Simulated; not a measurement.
**MoS2 sheet: optical absorption**

Aim: how much light one layer of MoS2 absorbs, and at which energies.

Program: an electronic-structure code. Level of theory: DFT, PBE, plane-wave PAW, default files, scalar-relativistic, independent-particle optical response without local fields. Results are calculated unless marked as measured.

**1. Starting point**

The cell holds 3 atoms: 1 Mo and 2 S. Its edges and angles: a = 3.169 Å, b = 3.169 Å, c = 30.061 Å, α = 90.0°, β = 90.0°, γ = 120.0°. It derives from MoS2. One layer cut from layered MoS2. Vacuum lies along c. The height across the vacuum is the one that the program set for its solve, not the one typed.

**2. Relaxation**

The structure was built or cut out here, so it is relaxed before any spectrum is computed.

This step: DFT, PBE, plane-wave PAW, default files, scalar-relativistic, relaxation.

input.yaml

```yaml
crystal:
  lattice:
    - [3.169, 0.0, 0.0]
    - [-1.5845, 2.7444345, 0.0]
    - [0.0, 0.0, 19.130296]
  atoms:
    - { symbol: Mo, position: [0.0, 0.0, 0.5] }
    - { symbol: S, position: [0.66666667, 0.33333333, 0.41818485] }
    - { symbol: S, position: [0.66666667, 0.33333333, 0.58181515] }
  periodic: [true, true, false]
kpoints:
  mp_grid: { grid: [8, 8, 1] }
scf:
  occupations: { method: fermi_dirac, width: 0.05 }
hamiltonian:
  xc: pbe
  pseudopotentials: { kind: paw }
output:
  forces: true
  stress: true
relax:
  f_tol: 0.02
  max_steps: 50
  cell: {}
```

Started as:

```bash
$ dft run input.yaml --threads 4 --pin off --max-ram 8192MiB --backend cpu --events-out ev --progress --plain --runs-dir out
```

Numbers of over 12 decimals in the logs are rounded to 6 here.

The program printed:

```text
Warning: crystal.periodic: the lattice vector that does not repeat stood 0.000° off the slab's normal, 19.130 Å along it as the deck builds it. The run solves the slab on a vector along the normal, 30.061 Å long, with every atom where it was (on the deck's vector they left 16.00 Å outside them, and the widest stretch free of ions among them is 1.57 Å). A fractional position that the run reports is one of the run's ce [...]
crystal.periodic: the lattice vector that does not repeat stood 0.000° off the slab's normal, 19.130 Å along it as the deck builds it. The run solves the slab on a vector along the normal, 30.061 Å long, with every atom where it was (on the deck's vector they left 16.00 Å outside them, and the widest stretch free of ions among them is 1.57 Å). A fractional position that the run reports is one of the run's cell, which [...]
Engine: dft, x86_64-unknown-linux-gnu
Pseudopotentials: kind: paw
Pseudopotential: Mo, paw, valence charge 14, recommended cutoff 420 eV (normal), Mo.paw
Pseudopotential: S, paw, valence charge 6, recommended cutoff 420 eV (normal), S.paw
Functional definition: PBE
  parameter kappa = 0.804
  parameter beta = 0.066725
  exchange = pbe_x(kappa = kappa, mu = beta*pi^2/3)
  correlation = pbe_c(beta = beta)
Crystal: 3 atoms, lattice volume = 261.440 Å³
Basis set: ecut = 420 eV, 5093 PW (Γ), exchange–correlation on 48×48×432 points (8 copies of the dense FFT grid, shifted against one another)
Bands: 17, of which v1, the nominal top of the filled ones, is band 13 counted from 1 (12 counted from 0)
Symmetry: 12 space group operations
Space group: P-6m2 (ITA 187), of the structure as read, at distance tolerance 6.4e-5 Å
k-points: 10 of 64 (time reversal used)
Non-local potential: Mo, projectors of the file, l = 0: 3, l = 1: 2, l = 2: 2, l = 3: 1
Non-local potential: S, projectors of the file, l = 0: 2, l = 1: 2, l = 2: 2
PAW form: soft (Blöchl's): semilocal exchange-correlation on the pseudo side does not see the compensation charge
PAW one-centre angular grid: Mo, 590 points (default); XC on 64 Gauss nodes
PAW one-centre angular grid: S, 110 points (default); XC on 64 Gauss nodes
Initial density: superposition of atomic densities (neutral atoms: chi_scale 0, normalization atom), corrected by the library's trained network
Initial wavefunctions: pseudopotential atomic-orbital guess
Functional: x = pbe(κ = 0.804, μ = 0.219515), c = pbe(β = 0.066725)
SCF iter   1: F=—  HF=-6762.804462 eV  |F-HF|=—  |Δ(HF+E_count)|=         —  Δρ=2.48e-3  dr2=5.33e-3  ethr=1.77e-3  ⟨swp⟩=14.1  Hψ=1679  notcnv=0
preconditioner: auto → none  [insulator: Δε(μ)=1.925 eV  Ē_g=8.063 eV  σ=0.050 eV  W_gap=1.00  n_scr=16 (ndim 8)  ℏωp=9.7 eV  f_vac=0.766  D(μ)=0.00/eV (n_scr^D=0)  ε∞_Penn≈2.5]
SCF iter   2: F=—  HF=-6762.811691 eV  |F-HF|=—  |Δ(HF+E_count)|=   7.23e-3  Δρ=1.62e-3  dr2=9.24e-3  ethr=2.05e-5  ⟨swp⟩=3.4  Hψ=534  notcnv=0
SCF iter   3: F=—  HF=-6762.813203 eV  |F-HF|=—  |Δ(HF+E_count)|=   1.51e-3  Δρ=1.35e-3  dr2=9.24e-3  ethr=2.05e-5  ⟨swp⟩=3.2  Hψ=375  notcnv=0
SCF iter   4: F=—  HF=-6762.812806 eV  |F-HF|=—  |Δ(HF+E_count)|=   3.97e-4  Δρ=6.45e-4  dr2=4.44e-4  ethr=2.05e-5  ⟨swp⟩=2.1  Hψ=214  notcnv=0
SCF iter   5: F=—  HF=-6762.813457 eV  |F-HF|=—  |Δ(HF+E_count)|=   6.50e-4  Δρ=7.59e-5  dr2=1.67e-5  ethr=1.71e-6  ⟨swp⟩=3.1  Hψ=352  notcnv=0
SCF iter   6: F=—  HF=-6762.813459 eV  |F-HF|=—  |Δ(HF+E_count)|=   2.42e-6  Δρ=1.61e-5  dr2=2.36e-7  ethr=6.42e-8  ⟨swp⟩=3.4  Hψ=369  notcnv=0
SCF iter   7: F=-6762.813459 eV  HF=-6762.813459 eV  |F-HF|=3.69e-8  |Δ(HF+E_count)|=   4.65e-7  Δρ=4.42e-6  dr2=7.61e-8  ethr=3.85e-10  ⟨swp⟩=8.1  Hψ=914  notcnv=0
SCF 1 converged in 7 iterations: F = -6762.813459 eV  dr2 = 7.61e-8
  greatest PAW one-centre occupation: 0.998 electrons in one spin orbital (limit 2), on the Mo atom at site 0 (counted from 0), in its partial waves of l = 0
relax step   1: F+E_penalty+E_count = -6762.81345949 eV  Δ(F+E_penalty+E_count) = +0.000e0 eV  max|allowed force component| = 5.207e-2 eV/Å  Δτ_max = 0.0000 Å  P = +0.926 N/m  Ω = 261.440 Å³  fix = [c, alpha, beta]  reactions: c +0.000 N/m  (7 SCF iters, dr2 threshold 1.00e-7 eV, accepted)
Crystal: 3 atoms, lattice volume = 264.796 Å³
Basis set: ecut = 420 eV, 5249 PW (Γ), exchange–correlation on 48×48×432 points (8 copies of the dense FFT grid, shifted against one another)
Initial density: handed on by an earlier stage of this run
Initial wavefunctions: those handed on with the density
iter 1 solved again at ethr=5.09e-6 eV; its pass at ethr=3.10e-3 eV (dr2=1.32e-3 eV) is discarded
SCF iter   1: F=—  HF=-6762.815667 eV  |F-HF|=—  |Δ(HF+E_count)|=         —  Δρ=4.19e-4  dr2=1.06e-3  ethr=5.09e-6  ⟨swp⟩=4.2  Hψ=1662  notcnv=0
preconditioner: auto → none  [insulator: Δε(μ)=1.797 eV  Ē_g=8.017 eV  σ=0.050 eV  W_gap=1.00  n_scr=16 (ndim 8)  ℏωp=9.7 eV  f_vac=0.767  D(μ)=0.00/eV (n_scr^D=0)  ε∞_Penn≈2.5]
SCF iter   2: F=—  HF=-6762.815695 eV  |F-HF|=—  |Δ(HF+E_count)|=   2.82e-5  Δρ=4.70e-4  dr2=2.04e-3  ethr=4.09e-6  ⟨swp⟩=3.2  Hψ=312  notcnv=0
SCF iter   3: F=—  HF=-6762.815457 eV  |F-HF|=—  |Δ(HF+E_count)|=   2.38e-4  Δρ=2.25e-4  dr2=2.92e-4  ethr=4.09e-6  ⟨swp⟩=2.6  Hψ=268  notcnv=0
SCF iter   4: F=—  HF=-6762.815406 eV  |F-HF|=—  |Δ(HF+E_count)|=   5.04e-5  Δρ=1.06e-4  dr2=2.81e-5  ethr=1.12e-6  ⟨swp⟩=2.0  Hψ=220  notcnv=0
SCF iter   5: F=—  HF=-6762.815411 eV  |F-HF|=—  |Δ(HF+E_count)|=   4.91e-6  Δρ=3.08e-5  dr2=7.21e-6  ethr=1.08e-7  ⟨swp⟩=3.3  Hψ=341  notcnv=0
SCF iter   6: F=—  HF=-6762.815411 eV  |F-HF|=—  |Δ(HF+E_count)|=   6.67e-7  Δρ=1.80e-5  dr2=2.18e-6  ethr=2.77e-8  ⟨swp⟩=1.7  Hψ=215  notcnv=0
SCF iter   7: F=-6762.815410 eV  HF=-6762.815411 eV  |F-HF|=2.81e-8  |Δ(HF+E_count)|=   1.99e-7  Δρ=2.57e-6  dr2=3.51e-8  ethr=1.15e-9  ⟨swp⟩=5.5  Hψ=965  notcnv=0
SCF 2 converged in 7 iterations: F = -6762.815410 eV  dr2 = 3.51e-8
relax step   2: F+E_penalty+E_count = -6762.81541050 eV  Δ(F+E_penalty+E_count) = -1.951e-3 eV  max|allowed force component| = 4.929e-2 eV/Å  Δτ_max = 0.0066 Å  P = -0.142 N/m  Ω = 264.796 Å³  energy of the carried Pulay correction = -7.480e-5 eV  fix = [c, alpha, beta]  reactions: c +0.000 N/m  (7 SCF iters, dr2 threshold 3.00e-7 eV, accepted)
Crystal: 3 atoms, lattice volume = 264.036 Å³
Basis set: ecut = 420 eV, 5237 PW (Γ), exchange–correlation on 48×48×432 points (8 copies of the dense FFT grid, shifted against one another)
iter 1 solved again at ethr=4.42e-7 eV; its pass at ethr=3.10e-3 eV (dr2=1.15e-4 eV) is discarded
SCF iter   1: F=—  HF=-6762.815735 eV  |F-HF|=—  |Δ(HF+E_count)|=         —  Δρ=2.06e-4  dr2=1.06e-4  ethr=4.42e-7  ⟨swp⟩=4.2  Hψ=1590  notcnv=0
preconditioner: auto → none  [insulator: Δε(μ)=1.842 eV  Ē_g=8.016 eV  σ=0.050 eV  W_gap=1.00  n_scr=16 (ndim 8)  ℏωp=9.7 eV  f_vac=0.767  D(μ)=0.00/eV (n_scr^D=0)  ε∞_Penn≈2.5]
SCF iter   2: F=—  HF=-6762.815719 eV  |F-HF|=—  |Δ(HF+E_count)|=   1.61e-5  Δρ=1.23e-4  dr2=7.12e-5  ethr=4.09e-7  ⟨swp⟩=3.4  Hψ=351  notcnv=0
SCF iter   3: F=—  HF=-6762.815724 eV  |F-HF|=—  |Δ(HF+E_count)|=   4.39e-6  Δρ=1.24e-4  dr2=1.12e-4  ethr=2.74e-7  ⟨swp⟩=3.0  Hψ=340  notcnv=0
SCF iter   4: F=—  HF=-6762.815709 eV  |F-HF|=—  |Δ(HF+E_count)|=   1.47e-5  Δρ=3.40e-5  dr2=1.59e-6  ethr=2.74e-7  ⟨swp⟩=2.8  Hψ=250  notcnv=0
SCF iter   5: F=-6762.815709 eV  HF=-6762.815709 eV  |F-HF|=9.29e-9  |Δ(HF+E_count)|=   1.44e-8  Δρ=7.02e-6  dr2=6.46e-8  ethr=5.84e-10  ⟨swp⟩=5.9  Hψ=1082  notcnv=0
SCF 3 converged in 5 iterations: F = -6762.815709 eV  dr2 = 6.46e-8
relax step   3: F+E_penalty+E_count = -6762.81570877 eV  Δ(F+E_penalty+E_count) = -2.983e-4 eV  max|allowed force component| = 2.632e-2 eV/Å  Δτ_max = 0.0056 Å  P = -0.052 N/m  Ω = 264.036 Å³  energy of the carried Pulay correction = -5.795e-5 eV  fix = [c, alpha, beta]  reactions: c +0.000 N/m  (5 SCF iters, dr2 threshold 1.52e-7 eV, accepted)
[...]
relax step   4: F+E_penalty+E_count = -6762.81574593 eV  Δ(F+E_penalty+E_count) = -3.717e-5 eV  max|allowed force component| = 1.556e-4 eV/Å  Δτ_max = 0.0014 Å  P = -0.001 N/m  Ω = 264.035 Å³  energy of the carried Pulay correction = -5.791e-5 eV  fix = [c, alpha, beta]  reactions: c +0.000 N/m  (5 SCF iters, dr2 threshold 4.33e-8 eV, accepted)
Initial wavefunctions: pseudopotential atomic-orbital guess (no wavefunctions were taken with the density)
iter 1 solved again at ethr=1.53e-7 eV; its pass at ethr=3.10e-3 eV (dr2=3.97e-5 eV) is discarded
SCF iter   1: F=—  HF=-6762.815566 eV  |F-HF|=—  |Δ(HF+E_count)|=         —  Δρ=2.39e-5  dr2=4.35e-8  ethr=1.53e-7  ⟨swp⟩=6.6  Hψ=2575  notcnv=0
preconditioner: auto → none  [insulator: Δε(μ)=1.835 eV  Ē_g=8.020 eV  σ=0.050 eV  W_gap=1.00  n_scr=16 (ndim 8)  ℏωp=9.7 eV  f_vac=0.767  D(μ)=0.00/eV (n_scr^D=0)  ε∞_Penn≈2.5]
SCF iter   2: F=—  HF=-6762.815710 eV  |F-HF|=—  |Δ(HF+E_count)|=   1.44e-4  Δρ=1.19e-5  dr2=1.06e-8  ethr=1.67e-10  ⟨swp⟩=4.6  Hψ=532  notcnv=0
SCF iter   3: F=—  HF=-6762.815802 eV  |F-HF|=—  |Δ(HF+E_count)|=   9.24e-5  Δρ=1.08e-6  dr2=3.49e-9  ethr=4.08e-11  ⟨swp⟩=3.3  Hψ=353  notcnv=0
SCF iter   4: F=—  HF=-6762.815803 eV  |F-HF|=—  |Δ(HF+E_count)|=   8.79e-7  Δρ=6.40e-7  dr2=3.37e-9  ethr=1.34e-11  ⟨swp⟩=4.0  Hψ=385  notcnv=0
SCF iter   5: F=—  HF=-6762.815803 eV  |F-HF|=—  |Δ(HF+E_count)|=   2.16e-7  Δρ=2.39e-7  dr2=1.80e-10  ethr=1.29e-11  ⟨swp⟩=2.0  Hψ=215  notcnv=0
SCF iter   6: F=-6762.815804 eV  HF=-6762.815804 eV  |F-HF|=3.64e-8  |Δ(HF+E_count)|=   2.21e-7  Δρ=5.71e-8  dr2=4.27e-12  ethr=1.00e-12  ⟨swp⟩=9.0  Hψ=1304  notcnv=0
SCF 5 converged in 6 iterations: F = -6762.815804 eV  dr2 = 4.27e-12
relax step   5: F+E_penalty+E_count = -6762.81580359 eV  Δ(F+E_penalty+E_count) = -5.766e-5 eV  max|allowed force component| = 1.869e-4 eV/Å  Δτ_max = 0.0000 Å  P = -0.001 N/m  Ω = 264.035 Å³  fix = [c, alpha, beta]  reactions: c +0.000 N/m  stress off target by 1.28e-3 N/m on what of the cell is left free  SCF on the basis re-selected at this cell (its energy is not comparable with the rows above)  (6 SCF iters)
basis re-selected at this cell: Δ(F+E_penalty+E_count) = -5.766e-5 eV, ΔP = -0.000 N/m vs the last step (what re-selecting the basis moved, of the pressure what is left beyond the Pulay correction that the steps carried, after the strain that the cell walked since its last selection, with what the two solves' SCF thresholds leave and, on support functions, any second-order correction that the steps lacked; it is no m [...]
SCF converged after 6 iterations
Free energy (F): -6762.815804 eV
Harris-Foulkes:  -6762.815804 eV  (|F-HF|=3.64e-8)
Internal energy: -6762.815804 eV  (E = F + TS)
E sigma→0 (E₀):  -6762.815804 eV
Fermi energy:    -5.056693 eV
--- Per-component energies (eV) ---
  E_band       = -576.066068
  E_kinetic    = 654.895278
  E_local      = -44181.039469  (includes V_loc(G=0)·N_el)
  E_nonlocal   = 199.060852
  E_hartree    = 21654.314082
  E_xc         = -378.034710
  E_vxc        = -404.343606  (∫ρ·V_xc dr)
  E_paw        = -4401.470579  (= ΣΔE_a)
  E_vpaw       = -153.267722  (= ΣTr[D̂ρ^β])
  E_aug_tail   = 0.000042  (compensation charges beyond the density's cutoff)
  E_ewald      = 19689.458699
  E_smearing   = -0.000000  (= −TS)
  E_closure    = 0.000000  (closes the sum)
  Σ components = -6762.815804   (vs F -6762.815804, Δ=0.00e0)
--- Forces (eV/Å), atoms counted from 1 ---
  atom   1  Mo     0.00000000     0.00000000     0.00000000
  atom   2  S     -0.00000000     0.00000000     0.00018694
  atom   3  S     -0.00000000     0.00000000    -0.00018694
  max |Σ_I F_I| component: 1.16e-16 eV/Å
--- 2D stress c σ (N/m, compression-positive) ---
       -0.001284      -0.000000       0.000000
        0.000000      -0.001284       0.000000
        0.000000       0.000000       0.000000
  P = ½ c Tr σ = -0.0013 N/m
--- Relaxed structure (4 steps of the walk, 4 accepted, 1 SCFs on fresh bases) ---
  F+E_penalty+E_count = -6762.81580359 eV   max|allowed force component| = 1.869e-4 eV/Å   (the final SCF, on the basis selected at the relaxed cell)
  cell:  # Å, volume = 264.0346 Å³
    - [3.184684, 0, 0.0]
    - [-1.592342, 2.758017, 0.0]
    - [0.0, 0.0, 30.060592]
  atoms:
    - { symbol: Mo, position: [-2.467162295326583e-17, -4.934324549294136e-17, 0.318196] }
    - { symbol: S, position: [0.666667, 0.333333, 0.266210] }
    - { symbol: S, position: [0.666667, 0.333333, 0.370181] }
```

Wall time 3.3 s (4 threads of AMD EPYC 9R45, shared host); peak memory 0.55 GiB.

With the open boundary the program solves in a cell lengthened to 30.1 Å along the normal; volumes below are of that cell.

The steps of the relaxation:

| step | energy less that of the first step (eV) | largest force component (eV/Å) | volume (Å³) |
| --- | --- | --- | --- |
| 1 | 0.0000 | 0.0521 | 261.44 |
| 2 | -0.0020 | 0.0493 | 264.80 |
| 3 | -0.0023 | 0.0263 | 264.04 |
| 4 | -0.0023 | 0.0002 | 264.03 |
| 5* | -0.0023 | 0.0002 | 264.03 |

Relaxation steps marked * repeat the geometry before them on a plane-wave basis chosen anew for their cell, so energy and pressure can jump there.

The run keeps the 12 symmetry operations that it works with, so distortions that break them were not tested.

| cell as run | before | after | change |
| --- | --- | --- | --- |
| a (Å) | 3.169 | 3.185 | +0.5 % |
| b (Å) | 3.169 | 3.185 | +0.5 % |

The relaxed structure:

```xyz
3
Lattice="3.1847 0.0000 0.0000 -1.5923 2.7580 0.0000 0.0000 0.0000 30.0606" Properties=species:S:1:pos:R:3
Mo    0.0000    0.0000    9.5651
S     1.5923    0.9193    8.0024
S     1.5923    0.9193   11.1279
```

The relaxation ends with a largest force component of 1.9e-4 eV/Å.

**3. Ground state and bands**

First the ground state: is it a metal or has it a gap?

This step: DFT, PBE, plane-wave PAW, default files, scalar-relativistic, ground state.

The cell differs from the one that the last finished run ended in (c 30.061 → 18.130 Å).

input.yaml

```yaml
crystal:
  lattice:
    - [3.1846837875, 0.0, 0.0]
    - [-1.5923418937, 2.758017063, 0.0]
    - [0.0, 0.0, 18.13]
  atoms:
    - { symbol: Mo, position: [0.0, 0.0, 0.5] }
    - { symbol: S, position: [0.6666666667, 0.3333333333, 0.4138053081] }
    - { symbol: S, position: [0.6666666667, 0.3333333333, 0.5861946919] }
kpoints:
  mp_grid: { grid: [8, 8, 1] }
  band_path:
    path:
      - [0.0, 0.0, 0.0]
      - [0.5, 0.0, 0.0]
      - [0.33333333, 0.33333333, 0.0]
      - [0.0, 0.0, 0.0]
    npoints: 20
scf:
  occupations: { method: fermi_dirac, width: 0.05 }
  n_extra_bands: 7
hamiltonian:
  xc: pbe
  pseudopotentials: { kind: paw }
output:
  forces: true
  stress: true
  populations: true
  write_bands: true
  write_density: true
  write_potential: true
  elf: true
  volumetric_format: npy
```

The program printed:

```text
[...]
Crystal: 3 atoms, lattice volume = 159.243 Å³
Basis set: ecut = 420 eV, 3121 PW (Γ), exchange–correlation on 48×48×250 points (8 copies of the dense FFT grid, shifted against one another)
Bands: 20, of which v1, the nominal top of the filled ones, is band 13 counted from 1 (12 counted from 0)
Symmetry: 12 space group operations
[...]
k-points: 10 of 64 (time reversal used)
[...]
SCF iter   1: F=—  HF=-6762.807323 eV  |F-HF|=—  |Δ(HF+E_count)|=         —  Δρ=3.16e-3  dr2=4.70e-3  ethr=1.77e-3  ⟨swp⟩=9.6  Hψ=1384  notcnv=0
[...]
SCF iter   9: F=-6762.815804 eV  HF=-6762.815804 eV  |F-HF|=5.64e-11  |Δ(HF+E_count)|=   1.20e-8  Δρ=9.43e-8  dr2=1.89e-11  ethr=2.54e-11  ⟨swp⟩=9.7  Hψ=1333  notcnv=0
SCF 1 converged in 9 iterations: F = -6762.815804 eV  dr2 = 1.89e-11
[...]
NSCF: frozen V_eff on 61 k-points
SCF converged after 9 iterations
an eigenvalue changed by more than its tolerance at an iteration that met the thresholds in force, so the SCF went on 1 time: the last check found none over its tolerance
Free energy (F): -6762.815804 eV
[...]
Internal energy: -6762.815804 eV  (E = F + TS)
E sigma→0 (E₀):  -6762.815804 eV
Fermi energy:    0.386936 eV
[...]
--- Forces (eV/Å), atoms counted from 1 ---
  atom   1  Mo     0.00000000     0.00000000     0.00000000
  atom   2  S     -0.00000000     0.00000000     0.00018511
  atom   3  S     -0.00000000     0.00000000    -0.00018511
  max |Σ_I F_I| component: 6.94e-17 eV/Å
--- Stress (GPa, compression-positive) ---
       -0.000711       0.000000       0.000000
        0.000000      -0.000711       0.000000
        0.000000       0.000000      -0.000569
  P = ⅓ Tr σ = -0.0007 GPa (-0.007 kbar)
--- Band table (eV; the first three rows and the last of 10) ---
  k-point 0: bands = [... 9 lower, -2.2624, -2.0016, -2.0016, -0.4973, 2.2565, 2.2565, 2.5042, 2.5042, ... 3 higher]
  k-point 1: bands = [... 9 lower, -2.8708, -2.3395, -1.5669, -0.6354, 1.9944, 2.0538, 2.2646, 2.6256, ... 3 higher]
  k-point 2: bands = [... 9 lower, -2.9761, -2.2843, -1.8137, -1.2127, 1.6722, 1.8533, 2.3938, 3.2694, ... 3 higher]
  k-point 9: bands = [... 9 lower, -3.7093, -3.4745, -2.5123, -0.6452, 1.3377, 2.6604, 2.8580, 4.2156, ... 3 higher]
--- Löwdin populations: 3 sites ---
  site symbol       q [e]
     0     Mo     13.6628
     1      S      6.0673
     2      S      6.0673
  spilling = 0.007793 (of n_electrons = 26.000000)
```

It took 1.2 s on 4 threads; peak memory 0.48 GiB.

Numbers from this step:

* free energy: -6762.8158 eV
* Fermi energy: 0.3869 eV
* gap by band count: 1.835 eV
* electrons: 26
* symmetry operations: 12
* gap on the path: 1.656 eV
* least direct gap on the path: 1.675 eV

There is a gap, 1.66 eV on the path, so no carriers' term is needed.

Electronic bands along the path, in eV, zero at the Fermi level; v1 is the highest filled band, c1 the lowest empty one:

| point | v4 | v3 | v2 | v1 | c1 | c2 | c3 | c4 |
| --- | --- | --- | --- | --- | --- | --- | --- | --- |
| Γ | -2.65 | -2.39 | -2.39 | -0.88 | 1.87 | 1.87 | 2.12 | 2.12 |
| halfway | -3.36 | -2.67 | -2.20 | -1.60 | 1.28 | 1.47 | 2.01 | 2.88 |
| M | -4.04 | -2.75 | -1.86 | -1.51 | 1.35 | 1.86 | 2.97 | 3.41 |
| halfway | -4.01 | -3.23 | -2.76 | -1.21 | 1.24 | 2.14 | 2.61 | 3.49 |
| K | -4.43 | -3.75 | -3.02 | -0.90 | 0.77 | 2.18 | 2.64 | 3.96 |
| halfway | -4.05 | -2.85 | -1.92 | -1.67 | 1.05 | 1.58 | 1.78 | 3.27 |
| Γ | -2.65 | -2.39 | -2.39 | -0.88 | 1.87 | 1.87 | 2.12 | 2.12 |

Valence density in the ca plane at fractional y = 0.333, with atoms of S within 0.2 Å of it. It is the smooth field of the valence electrons, not physical close to the nuclei.

Ten even steps from '0' (0.0 e/Å³) to '9' (1.1 e/Å³), each cell a mean:
```
00000000000000003677433357741000000000000000
00000000000000016979632488883000000000000000
00000000000000027828732484594100000000000000
00000000000000015989622489883000000000000000
00000000000000002566433356631000000000000000
00000000000000000122345322210000000000000000
00000000000000000011267421100000000000000000
00000000000000001223345333210000000000000000
```
Atoms in or near the plane, at fractional coordinates: S at (0.41, 0.67), S at (0.59, 0.67).

ELF in the ca plane at fractional y = 0.333, with atoms of S within 0.2 Å of it. It is the smooth field of the valence electrons, not physical close to the nuclei.

Ten even steps from '0' (0.00) to '9' (0.94), each cell a mean:
```
00000000000001478888621478898631000000000000
00000000000014799846732575599862000000000000
00000000000015899604732561299963100000000000
00000000000014799857732586699852000000000000
00000000000001478888521378887520000000000000
00000000000000013454222235432100000000000000
00000000000000000111134212100000000000000000
00000000000000024565222235543100000000000000
```
Atoms in or near the plane, at fractional coordinates: S at (0.41, 0.67), S at (0.59, 0.67).

(Part 1 of 2 ends here.)

[Logs are printed without paths, hosts, clocks, repeated set-up lines and the standing remarks that a program may print on its own settings, such as how far it seeks lower states.]

[Hosts, paths, dates, database ids (printed as entryN), source tags and the programs' standing remarks are cut or masked in the printed files.]
